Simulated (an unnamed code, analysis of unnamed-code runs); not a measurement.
# NaCl (Fm-3m):Tl_Na, energy along the line between two charge states (+1/0), part 3 of 3

How strongly does a change of charge at Tl_Na couple to the lattice of NaCl (Fm-3m)? We take a cell of 64 host atoms with 1 Na taken out and 1 Tl put in, with the states relaxed beforehand.

unnamed code; plane-wave PAW DFT, PBEsol; two charge states of a defect supercell on the line between their minima, with what follows for optical transitions and capture.

So far. Step 7 (The coupling): The largest couplings of the defect level to single states of the window: c1 (+4.00 eV) 0.028, c3 (+4.97 eV) 0.0013, c4 (+4.97 eV) 0.0012, c2 (+4.97 eV) 9.4e-4, c8 (+5.93 eV) 2.5e-4. Step 8 (Masses of the carriers): Second differences of the edge levels at 0.03 Å⁻¹, averaged as inverse masses over directions and degenerate bands, give 0.39 mₑ for electrons and 1.24 mₑ for holes (no spin–orbit coupling). They enter the Sommerfeld factor and the thermal velocity alone.

## Step 11: Vibrational modes, charge 0

Level of this step: plane-wave PAW DFT, PBEsol; finite-displacement force constants among the atoms nearest to a defect, the others at rest (unnamed code).

Forces under small displacements give the force constants. A mode that lives on the defect needs only the atoms around it, at up to six displacements each.

The 14 atoms nearest to the defect's starting centre are displaced in turn, the others stay at rest.

The choice cuts a shell of neighbours at 3.99 Å, so modes on the outermost atoms depend on the cut, which can also split degenerate modes.

The input phon.q0/input.yaml has the atoms of cc1.q0.l0/input.yaml; these sections differ:

```yaml
output: {}
checkpoint:
  read: "../q0.relax_smeared.run"
  write: "../phon.q0.run"
  compress: false
  write_wavefunctions: false
  write_every: 100000
phonons:
  supercell: [1, 1, 1]
  displaced_sites: [11, 18, 26, 27, 30, 33, 41, 43, 45, 52, 56, 60, 61, 62]
```

Launch:

```bash
dft run input.yaml --threads 4 --pin off --max-ram 14131MiB --backend cpu --events-out ev --progress --plain --runs-dir out
```

Numbers of over 12 decimals in the logs are rounded to 6 here.

The program printed:

```text
[...]
Crystal: 64 atoms, lattice volume = 1404.928 Å³
Basis set: ecut = 420 eV, 27609 PW (Γ), exchange–correlation on 150×150×150 points (8 copies of the dense FFT grid, shifted against one another)
Bands: 322, of which v1, the nominal top of the filled ones, is band 258 counted from 1 (257 counted from 0)
Symmetry: 1 space group operations
k-points: 1
[...]
SCF iter   5: F=-91106.770385 eV  HF=-91106.770385 eV  |F-HF|=1.46e-11  |Δ(HF+E_count)|=  4.37e-11  Δρ=3.39e-8  dr2=1.04e-11  ethr=1.00e-12  ⟨swp⟩=3.0  Hψ=842  notcnv=0
SCF 1 converged in 5 iterations: F = -91106.770385 eV  dr2 = 1.04e-11
[...]
SCF 2 converged in 7 iterations: F = -91106.770371 eV  dr2 = 3.76e-12
[...]
SCF 3 converged in 13 iterations: F = -91106.770373 eV  dr2 = 5.08e-13
[...]
SCF 4 converged in 8 iterations: F = -91106.770379 eV  dr2 = 1.23e-12
[...]
SCF 5 converged in 13 iterations: F = -91106.770379 eV  dr2 = 3.63e-13
[...]
SCF 6 converged in 8 iterations: F = -91106.770380 eV  dr2 = 1.18e-12
[...]
SCF 7 converged in 13 iterations: F = -91106.770378 eV  dr2 = 4.91e-13
[...]
eigensolver tolerance schedule calibrated: the retry pair's looser diagonalisation under-reported the residual by θ = 0.67 (0.11/decade); [...]
[...]
atom  53  Cl     0.00044747    -0.00015901    -0.00035189
  [... 3 atoms left out ...]
  atom  57  Tl    -0.00022334    -0.00018612     0.00067087
  [... 3 atoms left out ...]
  atom  61  Cl    -0.00014375     0.00016160     0.00073242
  atom  62  Cl     0.00027567     0.00019706     0.00028757
  atom  63  Cl     0.00074921     0.00027785     0.00027388
  [... 1 atom left out ...]
  max |Σ_I F_I| component: 8.30e-6 eV/Å
--- Band table (eV) ---
[...]
--- Phonons: 84 displaced members + reference (amplitude 0.0025 Å, Σ member SCF iterations 874) ---
  symmetry images taken by strict's conditions (phonons.symmetry_images: auto; settled by no image being taken that strict refuses)
  force constants formed among 14 of 64 sites (Na 11, Na 18, Na 26, Na 27, Cl 30, Na 33, Na 41, Na 43, Cl 45, Cl 52, Tl 56, Cl 60, Cl 61, Cl 62); the other 50 at rest. The modes move the named sites alone.
  the frequencies, the zero-point energy and the sums are of the block with the acoustic sum rule laid on its rows. Row sums over every site: 1.5e-3 eV/Å² at the most
  transpose residual: 4.3e-5 eV/Å²
  largest component of a force at the reference: 7.5e-4 eV/Å on a named site, 7.3e-4 eV/Å on a site at rest
  frequencies among the named sites at Γ of the cell (cm⁻¹): 53.29 53.75 54.05 99.46 101.75 102.35 106.60 111.27 112.09 115.40 116.06 116.79 121.98 125.38 127.49 143.85 143.98 150.60 153.35 153.42 156.24 156.52 157.90 158.74 158.81 158.82 158.91 159.03 160.83 [...]
  unstable modes among the named sites: 0
  frequencies as built, with no sum rule (cm⁻¹): 53.29 53.75 54.05 99.48 101.78 102.38 106.62 111.30 112.12 115.43 116.08 116.81 122.01 125.40 127.51 143.79 143.91 150.61 153.31 153.43 156.25 156.54 157.92 158.75 158.81 158.83 158.92 159.02 160.84 163.11 [...]
  zero-point energy: 0.372677 eV/cell   skipped modes (ω ≤ 0): 0
  not written: the harmonic force-constant file, the file of eigenvectors (these modes' are written with the force constants), the density of states and the dispersion, which are of every site
[key lines of the parts left out:]
SCF converged after 5 iterations
Free energy (F): -91106.770385 eV
Fermi energy:    4.548364 eV
```

The job ended after 16 min (4 threads of Arm Neoverse V1, shared host; peak memory 1.7 GiB).

Frequencies (cm⁻¹): 53, 54, 54, 99, 102, 102, 107, 111, 112, 115, 116, 117, 122, 125, 127, 144, 144, 151, 153, 153, 156, 157, 158, 159, 159, 159, 159, 159, 161, 163, 164, 165, 167, 168, 170, 179, 180, 181, 183, 195, 197, 211.

## Step 12: Line shape with phonon sidebands

One effective mode gives only a mean. Projecting the change of structure on the computed modes gives a Huang–Rhys factor for each, and their generating function the shape of the band.

cc1.sidebands.yaml

```yaml
coupling:
  runs:
    modes: phon.q0.run
    ground: q0.relax_smeared.run
    excited: qp1_M1.relax_smeared.run
zero_phonon_energy: "3.978 eV"
zero_phonon_broadening: "7 meV"
mode_broadening: "6 meV"
energy_range: ["2.32 eV", "5.64 eV"]
energy_step: "7 meV"
temperatures: [77, 300]
```

Launch:

```bash
dft sum-sidebands cc1.sidebands.yaml
```

The program printed:

```text
Huang–Rhys factor  22.6187
relaxation energy  0.5905 eV
geometry change    2.8885 √u Å, Huang–Rhys factor 22.5801 from it alone, 1.33e-1 of its square left out
force change       0.0009 eV/(√u Å), Huang–Rhys factor 0.0001 from it alone, 6.95e-1 of its square left out
ground notices     check_enabled, cutoff_auto_derived, mixing_algorithm_auto_resolved, n_bands_auto_derived, relaxation_start_displaced, relaxation_steps_stop_looser
excited notices    check_enabled, cutoff_auto_derived, end_state_compared, mixing_algorithm_auto_resolved, n_bands_auto_derived, relaxation_start_displaced, relaxation_steps_stop_looser
note: q0.relax_smeared.run: the other state has another charge; in a polar crystal, type polar_host for the relaxation beyond the cell

   mode (eV)       factor
     0.00661    5.8767e-5
     0.00666    3.6569e-4
     0.00670    3.1024e-3
     0.01233    2.0101e-6
     0.01262    2.3095e-7
     0.01269    1.9153e-5
     0.01322    7.1515e-4
     0.01380    1.4380e-8
[...]
0.02271    1.1240e-1
     0.02420    4.3965e-2
     0.02442    8.6781e-8
     0.02614     2.2425e1

T = 77.0 K, Debye–Waller factor 6.0563e-11, zero-phonon share of the emission 9.7646e-11
 photon (eV)    emission (1/eV)  absorption (1/eV)
     2.32000          6.5673e-4          2.2605e-4
     2.32700          6.7195e-4          2.2816e-4
     2.33400          6.8757e-4          2.3030e-4
     2.34100          7.0361e-4          2.3246e-4
     2.34800          7.2008e-4          2.3464e-4
     2.35500          7.3699e-4          2.3685e-4
     2.36200          7.5437e-4          2.3908e-4
     2.36900          7.7222e-4          2.4133e-4
[...]
T = 300.0 K, Debye–Waller factor 8.0617e-22, zero-phonon share of the emission 1.2938e-21
 photon (eV)    emission (1/eV)  absorption (1/eV)
[...]
5.61700          2.0690e-3          2.7899e-3
     5.62400          2.0635e-3          2.7511e-3
     5.63100          2.0580e-3          2.7134e-3
     5.63800          2.0526e-3          2.6765e-3
```

It took 0.76 s on 4 threads.

Huang–Rhys factor 22.62, relaxation energy 0.591 eV.

Read off the spectra:

| T (K) | Debye-Waller factor | zero-phonon share of emission | emission peak (eV) | emission mean (eV) | emission width at half height (eV) | absorption peak (eV) | absorption width at half height (eV) |
| --- | --- | --- | --- | --- | --- | --- | --- |
| 77 | 6.1e-11 | 9.8e-11 | 3.42 | 3.41 | 0.301 | 4.56 | 0.308 |
| 300 | 8.1e-22 | 1.3e-21 | 3.43 | 3.43 | 0.427 | 4.57 | 0.434 |

The zero-phonon share of the emitted photons exceeds the Debye–Waller factor because emission is weighted by the cube of the photon energy.

Modes that hold over 1 % of the sum:

| mode (meV) | partial Huang–Rhys factor |
| --- | --- |
| 26.1 | 22.425 |

Table of emission by photon energy:

| photon energy (eV) | 77 K (eV⁻¹) | 300 K (eV⁻¹) |
| --- | --- | --- |
| 2.4 | 8.6e-4 | 9.2e-4 |
| 2.6 | 0.00179 | 0.00232 |
| 2.8 | 0.00492 | 0.0165 |
| 3.0 | 0.0556 | 0.187 |
| 3.2 | 0.880 | 1.04 |
| 3.4 | 2.97 | 2.08 |
| 3.6 | 1.01 | 1.35 |
| 3.8 | 0.0368 | 0.272 |
| 4.0 | 0.0113 | 0.0267 |
| 4.2 | 0.00694 | 0.00796 |
| 4.4 | 0.00499 | 0.00530 |
| 4.6 | 0.00391 | 0.00406 |
| 4.8 | 0.00324 | 0.00333 |
| 5.0 | 0.00280 | 0.00285 |
| 5.2 | 0.00248 | 0.00251 |
| 5.4 | 0.00225 | 0.00227 |
| 5.6 | 0.00207 | 0.00208 |

The absorption by photon energy; read off at these points:

| photon energy (eV) | 77 K (eV⁻¹) | 300 K (eV⁻¹) |
| --- | --- | --- |
| 2.40 | 2.5e-4 | 2.5e-4 |
| 2.50 | 2.9e-4 | 2.9e-4 |
| 2.60 | 3.3e-4 | 3.4e-4 |
| 2.70 | 3.8e-4 | 3.9e-4 |
| 2.80 | 4.4e-4 | 4.5e-4 |
| 2.90 | 5.2e-4 | 5.3e-4 |
| 3.00 | 6.1e-4 | 6.2e-4 |
| 3.10 | 7.2e-4 | 7.4e-4 |
| 3.20 | 8.6e-4 | 8.8e-4 |
| 3.30 | 0.00103 | 0.00107 |
| 3.40 | 0.00126 | 0.00132 |
| 3.50 | 0.00156 | 0.00166 |
| 3.60 | 0.00198 | 0.00213 |
| 3.70 | 0.00256 | 0.00285 |
| 3.80 | 0.00344 | 0.00418 |
| 3.90 | 0.00482 | 0.00805 |
| 4.00 | 0.00724 | 0.0242 |
| 4.10 | 0.0129 | 0.0889 |
| 4.20 | 0.0501 | 0.289 |
| 4.30 | 0.341 | 0.728 |
| 4.40 | 1.35 | 1.38 |
| 4.50 | 2.66 | 1.94 |
| 4.56 | 2.94 | 2.08 |
| 4.57 | 2.93 | 2.08 |
| 4.60 | 2.81 | 2.05 |
| 4.70 | 1.74 | 1.65 |
| 4.80 | 0.692 | 1.01 |
| 4.90 | 0.194 | 0.488 |
| 5.00 | 0.0469 | 0.189 |
| 5.10 | 0.0149 | 0.0629 |
| 5.20 | 0.00786 | 0.0206 |
| 5.30 | 0.00545 | 0.00851 |
| 5.40 | 0.00415 | 0.00498 |
| 5.50 | 0.00330 | 0.00363 |
| 5.60 | 0.00271 | 0.00289 |

The width given to each mode stands in for the continuum of phonons. With 10.0 meV in place of 6.0, the emission peak at 77 K goes from 3.419 to 3.419 eV; the factors don't depend on it. The printed width spans the outermost points at half height, so it can jump when a separate sideband passes that height.

## Step 13: Summary of results

- level (plus 1/0) above the valence top: 1.04 eV
- ΔQ: 2.89 amu½ Å
- relaxation energy of charge plus 1: 0.56 eV
- relaxation energy of charge 0: 0.68 eV
- effective phonon of charge 0: 26 meV
- Huang–Rhys factor of charge 0: 25.6
- vertical level, plus 1 to 0: 2.08 eV above the valence top
- vertical level, 0 to plus 1: 0.10 eV above the valence top
- coupling to the filled band states v2 v3 v4: 2.9e-5 eV amu⁻½ Å⁻¹
- coupling to the empty band states c1: 0.028 eV amu⁻½ Å⁻¹
- Huang–Rhys factor from the modes: 22.62
- zero-phonon share of the emission at 77 K: 9.8e-11
- emission peak at 300 K: 3.43 eV

In words: A change of charge +1/0 moves the atoms by ΔQ = 2.89 amu½ Å and the cell's lattice takes up 0.56 eV (charge +1) and 0.68 eV (charge 0). From the lower to the upper state's minimum the largest moves are about 0.18 Å, by 6 Cl atoms, 3.0 Å from the defect's centre. One parabola misses the points of the upper curve by much, through anharmonicity or a point on another state, so phonon energy and S are rough. From the cell's curves alone, an electron falling from the conduction bottom emits at 3.30 eV, and lifting it back takes 4.54 eV. For +1 to 0, the corrected one-particle levels (1.00 and 3.16 eV) miss the vertical level from total energies (2.08 eV) by up to 1.08 eV; PBEsol's curvature in the occupation and the error of the finite-size corrections both go into that miss. With the corrections the emission is 2.94 eV, not 3.30: the difference comes from what the ions beyond the cell would take up later and the corrections and alignments at the two structures. The command's parabolas miss the computed points by half a phonon quantum or more, or take in starred points, so crossing and rate of the electron are rough. Capture of an electron releases 3.98 eV, and the run prints C = at most 1.0e-29 cm³/s at 300 K. It leaves out the ions beyond the cell, which in this polar host take up energy too and can raise a small rate by many orders of magnitude, so no verdict rests on it. Along this line the defect level barely couples to the filled band states taken, so the printed hole coefficient (4.0e-18 cm³/s at 300 K) isn't taken as a result: other states of the band, or modes off this line, can couple more. Mode by mode, S = 22.62, with the largest part (22.42) on the mode at 26 meV; the zero-phonon line holds 9.8e-11 of the emission at 77 K and 1.3e-21 at 300 K. Only the displaced atoms' modes count, so soft and long-range modes are missing, and the held neighbours change those that count, so S and the zero-phonon share are rough. The log puts 13 % of the squared change of structure outside these modes. The line gave 25.61 with one mode for all atoms of the cell. One coordinate stands for all modes. Where the curves cross high up or not at all, a rate falls steeply with the energy released, so the functional's gap error can move it by orders of magnitude. Ions beyond the cell can't answer the change of charge, so relaxation energies and S on the line, which come from uncorrected cell energies, are too small in ionic hosts, in small cells by a factor that can pass two. The runs told in this session's steps took 27 min of wall time together, on 4 threads. Keep in mind: sampling at the zone centre alone can move energies of charged and open-shell states by tenths of an eV or more in cells of this size; PBEsol makes the gap too small and tends to spread out bound carriers; spin–orbit coupling, which can matter with heavy atoms, is left out.

[Logs are printed without paths, hosts, clocks, repeated set-up lines and the standing remarks that a program may print on its own settings, such as how far it seeks lower states.]

[Hosts, paths, dates, database ids (printed as entryN), source tags and the programs' standing remarks are cut or masked in the printed files.]

[For some hosts the program warned that the k-mesh of the response run may be too coarse for force constants and the static dielectric constant; such warnings are not shown here.]
